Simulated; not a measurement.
## BaTiO3 (Pm-3m): G0W0 levels on several kinds of atomic data

How far do the atomic datasets move the G0W0 levels of BaTiO3 (Pm-3m)?

Program: an electronic-structure code. Level of theory: G0W0 on PBE, plane waves, several kinds of atomic data. Results are calculated unless marked as measured.

## (1) Starting point

The structure is cubic, space group Pm-3m (No. 221). The conventional cell has a = 4.006 Å, b = 4.006 Å, c = 4.006 Å, α = 90.00°, β = 90.00°, γ = 90.00°. Nearest to Ba lie 12 O at 2.83 Å. Nearest to Ti lie 6 O at 2.00 Å. Nearest to O lie 2 Ti at 2.00 Å and 4 Ba at 2.83 Å. Farther neighbours and most contacts between anions are not listed.

The cell and positions come from the Crystallography Open Database and are kept as given unless a step says otherwise. Spin-orbit coupling is left out unless a step names it.

## (2) PAW set soft_1 data

Now the one-shot GW correction: screening in the RPA, then the self-energy of the levels asked for. This step takes PAW set soft_1 files.

This step: G0W0 on PBE, plane waves, PAW; PAW set soft_1.

Input file input.yaml:

```yaml
crystal:
  lattice:
    - [4.006, 0.0, 0.0]
    - [0.0, 4.006, 0.0]
    - [0.0, 0.0, 4.006]
  atoms:
    - { symbol: Ba, position: [0.5, 0.5, 0.5] }
    - { symbol: Ti, position: [0.0, 0.0, 0.0] }
    - { symbol: O, position: [0.5, 0.0, 0.0] }
    - { symbol: O, position: [0.0, 0.5, 0.0] }
    - { symbol: O, position: [0.0, 0.0, 0.5] }
kpoints:
  mp_grid: { grid: [4, 4, 4] }
hamiltonian:
  xc: pbe
  pseudopotentials: { kind: paw, paw: { folder: soft_1 } }
scf:
  occupations: { method: fixed }
gw:
  n_empty_bands: 268
  ecut_chi: 150.0
  qp_bands: [v6, c3]
  qp_kpoints: [[0, 0, 0]]
  screening: { model: contour_deformation }
```

On the command line:

```console
$ dft run input.yaml --threads 3 --pin off --max-ram 92160MiB --backend cuda --events-out ev --progress --plain --runs-dir out --devices 1 --max-vram 13GiB
```

Numbers of over 12 decimals in the logs are rounded to 6 here.

Log:

```text
GPUs: using 1 of 1 available (devices: 1).
Engine: dft, x86_64-unknown-linux-gnu
Pseudopotentials: kind: paw
Pseudopotential: Ba, paw, valence charge 10, recommended cutoff 420 eV (normal), soft_1/Ba.paw
Pseudopotential: Ti, paw, valence charge 12, recommended cutoff 420 eV (normal), soft_1/Ti.paw
Pseudopotential: O, paw, valence charge 6, recommended cutoff 420 eV (normal), soft_1/O.paw
Functional definition: PBE
  parameter kappa = 0.804
  parameter beta = 0.066725
  exchange = pbe_x(kappa = kappa, mu = beta*pi^2/3)
  correlation = pbe_c(beta = beta)
device memory: the entry about to start is reckoned to put 0.6 GiB on a device that reports 49.0 GiB free (of which the cap on the GPU budget leaves the run 13.0 GiB)
GPU FFT provider: cuFFT
GPU libraries: cuBLAS 13.8.2, cuFFT 12.4.0, cuSOLVER 12.3.4
Crystal: 5 atoms, lattice volume = 64.288 Å³
Basis set: ecut = 420 eV, 1237 PW (Γ)
Bands: 25, of which v1, the nominal top of the filled ones, is band 20 counted from 1 (19 counted from 0)
Symmetry: 48 space group operations
Space group: Pm-3m (ITA 221), of the structure as read, at distance tolerance 4.0e-5 Å
k-points: 10 of 64
Non-local potential: Ba, projectors of the file, l = 0: 3, l = 1: 2, l = 2: 2, l = 3: 2
Non-local potential: Ti, projectors of the file, l = 0: 3, l = 1: 2, l = 2: 3, l = 3: 1
Non-local potential: O, projectors of the file, l = 0: 2, l = 1: 2, l = 2: 1
PAW form: soft (Blöchl's): semilocal exchange-correlation on the pseudo side does not see the compensation charge
PAW one-centre angular grid: Ba, 194 points (default); XC on 64 Gauss nodes
PAW one-centre angular grid: Ti, 590 points (default); XC on 64 Gauss nodes
PAW one-centre angular grid: O, 110 points (default); XC on 64 Gauss nodes
Initial density: superposition of atomic densities (chi_scale 0.1, normalization cell, long waves kept (reshape's long-wave potential 0.00 eV rms))
Initial wavefunctions: pseudopotential atomic-orbital guess
GPU buffer pool allocated for 19683 grid points (all kernels)
GPU transforms: local potential and band sums: pruned to the plane-wave sphere, on 27×27×27
Functional: x = pbe(κ = 0.804, μ = 0.219515), c = pbe(β = 0.066725)
SCF iter   1: F=—  HF=-10160.049957 eV  |F-HF|=—  |Δ(HF+E_count)|=         —  Δρ=5.09e-2  dr2=2.06e0  ethr=3.10e-3  ⟨swp⟩=4.5  Hψ=957  notcnv=0  defer=17
preconditioner: auto → Resta (q_TF=auto, 2.521 Å⁻¹)  ε∞=5.8  [insulator: Δε(μ)=2.348 eV  Ē_g=11.561 eV  n_scr=18 (ndim 8)  ℏωp=25.4 eV  f_vac=0.000  ε∞_Penn≈5.8]
SCF iter   2: F=—  HF=-10159.753018 eV  |F-HF|=—  |Δ(HF+E_count)|=   2.97e-1  Δρ=2.44e-2  dr2=4.40e-1  ethr=3.10e-3  ⟨swp⟩=3.1  Hψ=526  notcnv=0  defer=11
SCF iter   3: F=—  HF=-10159.723390 eV  |F-HF|=—  |Δ(HF+E_count)|=   2.96e-2  Δρ=1.23e-2  dr2=1.18e-1  ethr=1.10e-3  ⟨swp⟩=2.0  Hψ=430  notcnv=0  defer=20
SCF iter   4: F=—  HF=-10159.719728 eV  |F-HF|=—  |Δ(HF+E_count)|=   3.66e-3  Δρ=8.62e-3  dr2=4.58e-2  ethr=2.96e-4  ⟨swp⟩=2.0  Hψ=416  notcnv=0  defer=21
SCF iter   5: F=—  HF=-10159.715141 eV  |F-HF|=—  |Δ(HF+E_count)|=   4.59e-3  Δρ=1.93e-3  dr2=2.14e-3  ethr=1.14e-4  ⟨swp⟩=2.0  Hψ=356  notcnv=0  defer=24
SCF iter   6: F=—  HF=-10159.715896 eV  |F-HF|=—  |Δ(HF+E_count)|=   7.55e-4  Δρ=3.59e-4  dr2=8.45e-5  ethr=5.34e-6  ⟨swp⟩=2.0  Hψ=373  notcnv=0  defer=25
SCF iter   7: F=—  HF=-10159.715938 eV  |F-HF|=—  |Δ(HF+E_count)|=   4.25e-5  Δρ=5.16e-5  dr2=1.58e-6  ethr=2.11e-7  ⟨swp⟩=2.4  Hψ=402  notcnv=0  defer=17
SCF iter   8: F=-10159.715939 eV  HF=-10159.715939 eV  |F-HF|=4.77e-8  |Δ(HF+E_count)|=   1.09e-6  Δρ=9.41e-6  dr2=7.39e-8  ethr=2.50e-10  ⟨swp⟩=6.9  Hψ=1171  notcnv=0
SCF 1 converged in 8 iterations: F = -10159.715939 eV  dr2 = 7.39e-8
[...]
device memory: the entry about to start is reckoned to put 0.7 GiB on a device that reports 47.6 GiB free (of which the cap on the GPU budget leaves the run 13.0 GiB)
NSCF: frozen V_eff on 10 k-points, pencils in batches of 32, up to order 100
[...]
device memory: the entry about to start is reckoned to put 4.0 GiB on a device that reports 47.3 GiB free (of which the cap on the GPU budget leaves the run 13.0 GiB)
NSCF: frozen V_eff on 10 k-points
G₀W₀ screening: q 1/10
[... further progress lines ...]
SCF converged after 8 iterations
Free energy (F): -10159.715939 eV
Harris-Foulkes:  -10159.715939 eV  (|F-HF|=4.77e-8)
Internal energy: -10159.715939 eV  (E = F + TS)
E sigma→0 (E₀):  -10159.715939 eV
Fermi energy:    10.237247 eV
--- Per-component energies (eV) ---
  E_band       = -143.029102
  E_kinetic    = 946.231083
  E_local      = -2175.783102  (includes V_loc(G=0)·N_el)
  E_nonlocal   = 307.128455
  E_hartree    = 836.196376
  E_xc         = -532.782574
  E_vxc        = -552.554998  (∫ρ·V_xc dr)
  E_paw        = -6722.302124  (= ΣΔE_a)
  E_vpaw       = -340.441592  (= ΣTr[D̂ρ^β])
  E_aug_tail   = 0.002149  (compensation charges beyond the density's cutoff)
  E_ewald      = -2818.406203
  E_smearing   = -0.000000  (= −TS)
  E_closure    = -0.000000  (closes the sum)
  Σ components = -10159.715939   (vs F -10159.715939, Δ=0.00e0)
--- Band table (eV; the first three rows and the last of 10) ---
  k-point 0: bands = [... 16 lower, 9.1355, 10.1341, 10.1341, 10.1341, 12.0283, 12.0283, 12.0283, 14.1698, ... 1 higher]
  k-point 1: bands = [... 16 lower, 8.7298, 9.0479, 9.8070, 9.8070, 12.0900, 12.9724, 12.9724, 14.1722, ... 1 higher]
  k-point 2: bands = [... 16 lower, 8.4306, 8.4306, 9.5693, 9.5693, 12.1541, 13.7397, 13.7397, 14.1745, ... 1 higher]
  k-point 9: bands = [... 16 lower, 7.8966, 10.2372, 10.2372, 10.2372, 14.4133, 14.4133, 14.4133, 17.0654, ... 1 higher]
--- G₀W₀: contour deformation, 7 samples at zero and on the imaginary axis and 1 off it, 64 q-points, 268 empty bands' worth ---
  eigenvalues of the whole cell's RPA ε∞ on this k-mesh (on a slab, of 1 + 4πα/V) = 7.0042, 7.0042, 7.0042; static W/v taken at q = 0 is 0.142770
  bands read: the sum over 288 bands ends inside a degenerate multiplet in 3 slots, whose members it reads at an even weight; the widest, k=0: bands 288 to 289 (counted from 1) at 1/2 each
    ik  band        ε_KS         Σx   Σc(E_QP)       V_xc       Z   E_QP_lin       E_QP  E_QP is
     0    15      9.1355   -24.6745     4.8525   -19.4432  0.6902     8.7521     8.7567  root
     0    16      9.1355   -24.6745     4.8525   -19.4432  0.6902     8.7521     8.7567  root
     0    17      9.1355   -24.6745     4.8525   -19.4432  0.6902     8.7521     8.7567  root
     0    18     10.1341   -26.0321     4.4355   -21.2782  0.7166     9.8135     9.8158  root
     0    19     10.1341   -26.0321     4.4355   -21.2782  0.7166     9.8135     9.8158  root
     0    20     10.1341   -26.0321     4.4355   -21.2782  0.7166     9.8135     9.8158  root
     0    21     12.0283   -12.6294    -6.5995   -20.2840  0.7253    13.1108    13.0835  root
     0    22     12.0283   -12.6294    -6.5995   -20.2840  0.7253    13.1108    13.0835  root
     0    23     12.0283   -12.6294    -6.5995   -20.2840  0.7253    13.1108    13.0835  root
```

Elapsed: 8.4 s, on 1 × NVIDIA H100 80GB HBM3 (shared by 6 runs) with 3 threads of AMD EPYC 7R13 (Zen 3), shared host; peak memory 1.2 GiB.

The column dr2 measures how far the density is from self-consistency, as an energy; F and HF (Harris–Foulkes) agree once it is small.

Numbers from this step:

```
bands summed                                 : 288
RPA ε∞ on this mesh (eigenvalues)            : 7.004, 7.004, 7.004
plane waves in the screening matrix          : 257
q-points in the mesh                         : 64
least direct G0W0 gap on the computed points : 3.268 eV
```

## (3) Hard PAW data

This step: G0W0 on PBE, plane waves, PAW.

Edit input.yaml of step 2 so:

```diff
@@ -15,3 +15,3 @@
   xc: pbe
-  pseudopotentials: { kind: paw, paw: { folder: soft_1 } }
+  pseudopotentials: { kind: paw, source: dft }
 scf:
```

Log:

```text
GPUs: using 1 of 1 available (devices: 1).
[...]
GPU FFT provider: cuFFT
GPU libraries: cuBLAS 13.8.2, cuFFT 12.4.0, cuSOLVER 12.3.4
Crystal: 5 atoms, lattice volume = 64.288 Å³
Basis set: ecut = 930 eV, 4139 PW (Γ)
Bands: 25, of which v1, the nominal top of the filled ones, is band 20 counted from 1 (19 counted from 0)
[... 1 set-up line left out ...]
[...]
k-points: 10 of 64
[...]
GPU buffer pool allocated for 91125 grid points (all kernels)
[...]
SCF iter   1: F=—  HF=-10146.763119 eV  |F-HF|=—  |Δ(HF+E_count)|=         —  Δρ=9.45e-2  dr2=7.80e0  ethr=3.10e-3  ⟨swp⟩=4.1  Hψ=986  notcnv=0  defer=12
[...]
SCF iter  10: F=-10144.557990 eV  HF=-10144.557990 eV  |F-HF|=6.48e-9  |Δ(HF+E_count)|=   1.71e-7  Δρ=3.48e-6  dr2=9.02e-9  ethr=2.50e-10  ⟨swp⟩=8.4  Hψ=1170  notcnv=0
SCF 1 converged in 10 iterations: F = -10144.557990 eV  dr2 = 9.02e-9
[...]
NSCF: frozen V_eff on 10 k-points, pencils in batches of 32, up to order 100
[...]
NSCF: frozen V_eff on 10 k-points
G₀W₀ screening: q 1/10
[... further progress lines ...]
SCF converged after 10 iterations
Free energy (F): -10144.557990 eV
[...]
Internal energy: -10144.557990 eV  (E = F + TS)
E sigma→0 (E₀):  -10144.557990 eV
Fermi energy:    10.294036 eV
[...]
--- Band table (eV; the first three rows and the last of 10) ---
  k-point 0: bands = [... 16 lower, 9.1873, 10.1827, 10.1827, 10.1827, 12.0745, 12.0745, 12.0745, 14.2187, ... 1 higher]
  k-point 1: bands = [... 16 lower, 8.7818, 9.0980, 9.8561, 9.8561, 12.1366, 13.0213, 13.0213, 14.2213, ... 1 higher]
  k-point 2: bands = [... 16 lower, 8.4834, 8.4834, 9.6187, 9.6187, 12.2012, 13.7916, 13.7916, 14.2236, ... 1 higher]
  k-point 9: bands = [... 16 lower, 7.9481, 10.2940, 10.2940, 10.2940, 14.4673, 14.4673, 14.4673, 17.1154, ... 1 higher]
[...]
0    15      9.1873   -24.6768     4.8278   -19.4452  0.6899     8.7782     8.7836  root
     0    16      9.1873   -24.6768     4.8278   -19.4452  0.6899     8.7782     8.7836  root
     0    17      9.1873   -24.6768     4.8278   -19.4452  0.6899     8.7782     8.7836  root
     0    18     10.1827   -26.0246     4.4050   -21.2683  0.7163     9.8286     9.8314  root
     0    19     10.1827   -26.0246     4.4050   -21.2683  0.7163     9.8286     9.8314  root
     0    20     10.1827   -26.0246     4.4050   -21.2683  0.7163     9.8286     9.8314  root
     0    21     12.0745   -12.6187    -6.6159   -20.2685  0.7254    13.1345    13.1085  root
     0    22     12.0745   -12.6187    -6.6159   -20.2685  0.7254    13.1345    13.1085  root
     0    23     12.0745   -12.6187    -6.6159   -20.2685  0.7254    13.1345    13.1085  root
```

It took 16 s on 1 × NVIDIA H100 80GB HBM3 (shared by 6 runs) with 3 threads; peak memory 1.3 GiB; 17 s of CPU time.

Numbers from this step:

| Item | Value |
| --- | --- |
| bands summed | 288 |
| RPA ε∞ on this mesh (eigenvalues) | 7.010, 7.010, 7.010 |
| plane waves in the screening matrix | 257 |
| q-points in the mesh | 64 |
| least direct G0W0 gap on the computed points | 3.277 eV |

## (4) Norm-conserving data

This step: G0W0 on PBE, plane waves, norm-conserving pseudopotentials.

Edit input.yaml of step 3 so:

```diff
@@ -15,3 +15,3 @@
   xc: pbe
-  pseudopotentials: { kind: paw, source: dft }
+  pseudopotentials: { kind: nc }
 scf:
```

Log:

```text
GPUs: using 1 of 1 available (devices: 1).
[...]
GPU FFT provider: cuFFT
GPU libraries: cuBLAS 13.8.2, cuFFT 12.4.0, cuSOLVER 12.3.4
Crystal: 5 atoms, lattice volume = 64.288 Å³
Basis set: ecut = 1240 eV, 6403 PW (Γ)
Bands: 25, of which v1, the nominal top of the filled ones, is band 20 counted from 1 (19 counted from 0)
[... 1 set-up line left out ...]
[...]
k-points: 10 of 64
[...]
0    18     10.1891   -26.0439     4.4160   -21.2776  0.7165     9.8361     9.8388  root
     0    19     10.1891   -26.0439     4.4160   -21.2776  0.7165     9.8361     9.8388  root
     0    20     10.1891   -26.0439     4.4160   -21.2776  0.7165     9.8361     9.8388  root
     0    21     12.0882   -12.5855    -6.6008   -20.2307  0.7258    13.1591    13.1326  root
     0    22     12.0882   -12.5855    -6.6008   -20.2307  0.7258    13.1591    13.1326  root
     0    23     12.0882   -12.5855    -6.6008   -20.2307  0.7258    13.1591    13.1326  root
[key lines of the parts left out:]
SCF converged after 8 iterations
Free energy (F): -3780.634697 eV
Fermi energy:    10.302197 eV
```

Wall time 13 s (1 × NVIDIA H100 80GB HBM3 (shared by 6 runs) with 3 threads); peak memory 1.4 GiB.

Numbers from this step:

- bands summed: 288
- RPA ε∞ on this mesh (eigenvalues): 6.986, 6.986, 6.986
- plane waves in the screening matrix: 257
- least direct G0W0 gap on the computed points: 3.294 eV

## (5) All-electron data

This step: G0W0 on PBE, plane waves, all-electron datasets made for the crystal.

Edit input.yaml of step 4 so:

```diff
@@ -15,3 +15,3 @@
   xc: pbe
-  pseudopotentials: { kind: nc }
+  pseudopotentials: { kind: all_electron }
 scf:
```

Log:

```text
GPUs: using 1 of 1 available (devices: 1).
[...]
GPU FFT provider: cuFFT
GPU libraries: cuBLAS 13.8.2, cuFFT 12.4.0, cuSOLVER 12.3.4
Crystal: 5 atoms, lattice volume = 64.288 Å³
Basis set: ecut = 2970 eV, 23583 PW (Γ), exchange–correlation on 144×144×144 points (8 copies of the dense FFT grid, shifted against one another)
Bands: 62, of which v1, the nominal top of the filled ones, is band 51 counted from 1 (50 counted from 0)
[...]
0    49     15.6007   -26.0218     4.3977   -21.2692  0.7168    15.2430    15.2458  root
     0    50     15.6007   -26.0218     4.3977   -21.2692  0.7168    15.2430    15.2458  root
     0    51     15.6007   -26.0218     4.3977   -21.2692  0.7168    15.2430    15.2458  root
     0    52     17.4918   -12.6186    -6.6257   -20.2731  0.7258    18.5459    18.5206  root
     0    53     17.4918   -12.6186    -6.6257   -20.2731  0.7258    18.5459    18.5206  root
     0    54     17.4918   -12.6186    -6.6257   -20.2731  0.7258    18.5459    18.5206  root
[key lines of the parts left out:]
SCF converged after 12 iterations
Free energy (F): -250758.784277 eV
Fermi energy:    15.711362 eV
```

The job ended after 32 s (1 × NVIDIA H100 80GB HBM3 (shared by 6 runs) with 3 threads; peak memory 3.5 GiB; 61 s of CPU time).

This step gave:

```yaml
bands_summed: 319
rpa_eps_infinity_on_this_mesh_eigenvalues: 7.014, 7.014, 7.014
plane_waves_in_the_screening_matrix: 257
least_direct_g0w0_gap_on_the_computed_points: 3.275 eV
```

## (6) The levels at Γ

PBE levels at Γ, in eV from the top filled level at Γ, which need not be the valence top:

```tsv
band	PAW set soft_1	hard PAW	norm-conserving	all-electron
v6	-0.999	-0.995	-0.993	-0.996
v5	-0.999	-0.995	-0.993	-0.996
v4	-0.999	-0.995	-0.993	-0.996
v3	0.000	0.000	0.000	0.000
v2	0.000	0.000	0.000	0.000
v1	0.000	0.000	0.000	0.000
c1	1.894	1.892	1.899	1.891
c2	1.894	1.892	1.899	1.891
c3	1.894	1.892	1.899	1.891
```

G0W0 levels at Γ, in eV from the top filled level at Γ, which need not be the valence top:

```tsv
band	PAW set soft_1	hard PAW	norm-conserving	all-electron
v6	-1.059	-1.048	-1.047	-1.047
v5	-1.059	-1.048	-1.047	-1.047
v4	-1.059	-1.048	-1.047	-1.047
v3	0.000	0.000	0.000	0.000
v2	0.000	0.000	0.000	0.000
v1	0.000	0.000	0.000	0.000
c1	3.268	3.277	3.294	3.275
c2	3.268	3.277	3.294	3.275
c3	3.268	3.277	3.294	3.275
```

Times are wall times on 1 × NVIDIA H100 80GB HBM3 (shared by 6 runs) with 3 threads of AMD EPYC 7R13 (Zen 3), shared host, good to a factor of about two.

```tsv
data	cutoff (eV)	plane waves	electrons	time	host memory (GiB)
PAW set soft_1	420	1237	40.0	8.4 s	1.2
hard PAW	930	4139	40.0	16 s	1.3
norm-conserving	1240	6403	40.0	13 s	1.4
all-electron	2970	23583	102.0	32 s	3.5
```

## (7) Results

| Quantity | Value |
| --- | --- |
| PAW set soft_1 | direct gap at Γ 3.27 eV (start 1.89 eV) |
| hard PAW | direct gap at Γ 3.28 eV (start 1.89 eV) |
| norm-conserving | direct gap at Γ 3.29 eV (start 1.90 eV) |
| all-electron | direct gap at Γ 3.27 eV (start 1.89 eV) |
| settings | 4×4×4 mesh, 268 empty bands, screening to 150 eV |

Against the all-electron run, the direct G0W0 gap at Γ differs by −0.01 eV (PAW set soft_1), +0.002 eV (hard PAW) and +0.02 eV (norm-conserving), and the starting gap by +0.003, +0.001 and +0.01 eV. The largest difference in any level is +0.02 eV, for c1 on norm-conserving data. All runs share mesh, empty bands and screening cutoff, which are modest; harder data converge more slowly in bands, so part of the differences is basis error. This is the ideal cubic cell; many perovskites, halides above all, are cubic only on average, and local tilts or off-centring can widen the gap. The many-body steps are scalar-relativistic: spin-orbit coupling is not in them.

[Paths, hosts, dates, memory and timing lines, banners, echoed tables and standing remarks are left out of the program output.]

[Logs are printed without paths, hosts, clocks, repeated set-up lines and the standing remarks that a program may print on its own settings, such as how far it seeks lower states.]

[Runs of the session that timed out or met a known fault of the program may be left out.]

[Cells called generated may have been cut or substituted from an entry of the Crystallography Open Database or the Materials Project.]

[Hosts, paths, dates, database ids (printed as entryN), source tags and the programs' standing remarks are cut or masked in the printed files.]
